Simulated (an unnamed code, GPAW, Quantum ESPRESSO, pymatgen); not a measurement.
# HfV2: is the PBEsol cell converged?, part 2 of 2

A determination of HfV2 (Journal of the Less-Common Metals 15 13 1968; from the Crystallography Open Database) has the symmetry Fd-3m by its coordinates and, in the standard setting, a = 7.3980 Å; the temperature isn't stated. Of 2 other database entries left by a screen for date, conditions and known doubts (one for each paper, copies merged, outliers from papers on other subjects dropped), 2 agree within 0.3 % on the edges; their volumes differ by -0.5 to +0.6 %. The runs start from another database entry of the same phase, one of these (a = 7.3870 Å). The calculations give a static lattice, without the thermal and zero-point expansion that the measured cell holds, so a cell somewhat smaller than measured can be the better one. Before PBEsol is judged against this, how far do numerical settings and the program move its result?

Plane-wave DFT relaxations.

So far. Step 4 (PBEsol, k-mesh 10×10×10): PBEsol, k-mesh 10×10×10: volume error -7.1 %, against -7.1 % for PBEsol; the edges move by 0.00 % at most. Step 5 (PBEsol, norm-conserving): PBEsol, norm-conserving: volume error -6.9 %, against -7.1 % for PBEsol; the edges move by 0.07 % at most.

## Step 6: PBEsol, smearing 0.01 eV

Level of this step: DFT, PBEsol, plane waves, PAW files of the set soft_1, scalar-relativistic, ferromagnetic start, cell and ions relaxed at zero pressure, no thermal or zero-point expansion; PAW set soft_1 (unnamed code).

This run takes the base input with another smearing width, since occupation smearing acts like an electronic temperature.

Contents of input.yaml:

```yaml
crystal:
  lattice:
    - [0.0, 3.6935, 3.6935]
    - [3.6935, 0.0, 3.6935]
    - [3.6935, 3.6935, 0.0]
  atoms:
    - { symbol: Hf, position: [0.0, 0.0, 0.0] }
    - { symbol: Hf, position: [0.25, 0.25, 0.25] }
    - { symbol: V, position: [0.625, 0.625, 0.625], spin: 2.0 }
    - { symbol: V, position: [0.125, 0.625, 0.625], spin: 2.0 }
    - { symbol: V, position: [0.625, 0.625, 0.125], spin: 2.0 }
    - { symbol: V, position: [0.625, 0.125, 0.625], spin: 2.0 }
magnetization:
  spin_polarized: true
kpoints:
  mp_grid: { grid: [8, 8, 8] }
scf:
  occupations: { method: fermi_dirac, width: 0.01 }
hamiltonian:
  xc: pbesol
  pseudopotentials: { kind: paw, paw: { folder: soft_1 }, xc_functional: pbe }
relax:
  f_tol: 0.01
  max_steps: 60
  cell: { stress_tol: 0.02 }
output:
  forces: true
  stress: true
```

Launch:

```console
$ dft run input.yaml --threads 4 --pin off --max-ram 10240MiB --backend cpu --events-out ev --progress --plain --runs-dir out
```

Numbers of over 12 decimals in the logs are rounded to 6 here.

Output:

```text
[...]
Crystal: 6 atoms, lattice volume = 100.773 Å³
Basis set: ecut = 420 eV, 1989 PW (Γ), exchange–correlation on 72×72×72 points (8 copies of the dense FFT grid, shifted against one another)
Bands: 68, of which v1, the nominal top of the filled ones, is band 52 counted from 1 (51 counted from 0)
Symmetry: 48 space group operations
[...]
cell:  # Å, volume = 93.8601 Å³
    - [0, 3.607034, 3.607034]
    - [3.607034, 0, 3.607034]
    - [3.607034, 3.607034, 0]
  atoms:
    - { symbol: Hf, position: [0, 0, 0] }
    - { symbol: Hf, position: [0.25, 0.25, 0.25] }
    - { symbol: V, position: [0.625, 0.625, 0.625] }
    - { symbol: V, position: [0.125, 0.625, 0.625] }
    - { symbol: V, position: [0.625, 0.625, 0.125] }
    - { symbol: V, position: [0.625, 0.125, 0.625] }
[key lines of the parts left out:]
SCF converged after 11 iterations
Magnetization: 0.0000 μB (52.0000 up, 52.0000 down)
Free energy (F): -42738.571863 eV
Fermi energy:    17.718352 eV
P = ⅓ Tr σ = -0.0147 GPa (-0.147 kbar)
```

The job ended after 56 s (4 threads of Arm Neoverse V1, shared host; peak memory 0.69 GiB; 3.6 min of CPU time).

Conventional cell: a = 7.2141 Å (-2.49 %); volume 15.643 Å³ an atom; the starting moments died out.

PBEsol, smearing 0.01 eV: volume error -7.3 %, against -7.1 % for PBEsol; the edges move by 0.08 % at most.

## Step 7: PBEsol (QE, GBRV)

PBEsol is run once more in Quantum ESPRESSO, as an independent check.

Contents of pw.in:

```
&control
  calculation = 'vc-relax'
  pseudo_dir = './'
  outdir = './tmp'
  disk_io = 'none'
  tstress = .true.
  tprnfor = .true.
  forc_conv_thr = 3.89e-04
  etot_conv_thr = 1.0e-4
  nstep = 60
/
&system
  ibrav = 0
  nat = 6
  ntyp = 2
  ecutwfc = 40
  ecutrho = 240
  occupations = 'smearing'
  smearing = 'fd'
  degauss = 0.00367
  nspin = 2
  starting_magnetization(2) = 0.40
/
&electrons
  conv_thr = 3.0e-08
  mixing_beta = 0.4
  electron_maxstep = 120
/
&ions
/
&cell
  press_conv_thr = 0.15
/
ATOMIC_SPECIES
  Hf 178.490 hf_pbesol_v1.uspp.F.UPF
  V 50.941 v_pbesol_v1.4.uspp.F.UPF
CELL_PARAMETERS angstrom
  0.00000000 3.69350000 3.69350000
  3.69350000 0.00000000 3.69350000
  3.69350000 3.69350000 0.00000000
ATOMIC_POSITIONS crystal
  Hf 0.00000000 0.00000000 0.00000000
  Hf 0.25000000 0.25000000 0.25000000
  V 0.62500000 0.62500000 0.62500000
  V 0.12500000 0.62500000 0.62500000
  V 0.62500000 0.62500000 0.12500000
  V 0.62500000 0.12500000 0.62500000
K_POINTS automatic
  8 8 8 0 0 0
```

Launch:

```console
$ OMP_NUM_THREADS=1 mpirun -n 4 pw.x -nk 4 -in pw.in > pw.x.log
```

Output:

```text
Program PWSCF v.7.5 starts

     This program is part of the open-source Quantum ESPRESSO suite
     for quantum simulation of materials; please cite
         "P. Giannozzi et al., J. Phys.:Condens. Matter 21 395502 (2009);
         "P. Giannozzi et al., J. Phys.:Condens. Matter 29 465901 (2017);
         "P. Giannozzi et al., J. Chem. Phys. 152 154105 (2020);
          URL
[...]
-0.00000000  -0.00000609  -0.00000000           -0.00       -0.90       -0.00
  -0.00000000  -0.00000000  -0.00000609           -0.00       -0.00       -0.90

     Message from routine punch:
     Nothing written, as per user request (disk_io='none')

     [... timings left out ...]
=------------------------------------------------------------------------------=
   JOB DONE.
=------------------------------------------------------------------------------=
[key lines of the parts left out:]
!    total energy              =    -896.98601903 Ry
total magnetization       =     0.00 Bohr mag/cell
the Fermi energy is    16.1034 ev
convergence has been achieved in  26 iterations
```

Conventional cell: a = 7.2175 Å (-2.44 %); volume 15.666 Å³ an atom; the starting moments died out.

PBEsol (QE, GBRV): volume error -7.1 %, against -7.1 % for PBEsol; the edges move by 0.03 % at most.

## Step 8: All runs together

| run | Δa (%) | ΔV (%) | wall time |
| --- | --- | --- | --- |
| PBEsol | -2.41 | -7.1 | 83 s |
| PBEsol, cutoff 600 eV | -2.41 | -7.1 | 96 s |
| PBEsol, k-mesh 10×10×10 | -2.41 | -7.1 | 1.8 min |
| PBEsol, norm-conserving | -2.34 | -6.9 | 2.8 min |
| PBEsol, smearing 0.01 eV | -2.49 | -7.3 | 56 s |
| PBEsol (QE, GBRV) | -2.44 | -7.1 | – |

The unnamed code times are on 4 threads of Arm Neoverse V1, shared host.

## Step 9: What came out

```
measured volume                  : 16.871 Å³ an atom
PBEsol, base settings            : 15.680 Å³ an atom (-7.1 %)
range over the runs of the table : -7.3 to -6.9 %
```

**Reading.** Among the runs of the table, settings and programs move the PBEsol volume by 0.2 points at most (PBEsol, smearing 0.01 eV) and single edges by 0.08 %, against a volume error of -7.1 % in the base run. A denser mesh and a higher cutoff move no edge by more than 0.01 %. Across programs and their potentials the volume differs by -0.1 points (PBEsol (QE, GBRV)); their own cutoffs and meshes weren't tested, so this compares set-ups and not programs. Thermal and zero-point motion add to the measured volume, from a few tenths of a percent in stiff or open networks to a few percent in soft salts, soft metals and crystals of the lightest elements. A static lattice lacks it, so the fair target lies below the measured volume, by an amount that wasn't calculated. The other entries differ from the reference by up to 0.6 % in volume. No run shown here has spin-orbit coupling, which can matter for elements this heavy. The series held 19 more runs that this account leaves out, of which 6 used unsound settings on purpose. Their results may lie outside the ranges given here.

[Logs are printed without paths, hosts, clocks, repeated set-up lines and the standing remarks that a program may print on its own settings, such as how far it seeks lower states.]

[Hosts, paths, dates, database ids (printed as entryN), source tags and the programs' standing remarks are cut or masked in the printed files.]

[Quantum ESPRESSO's closing line is left out.]
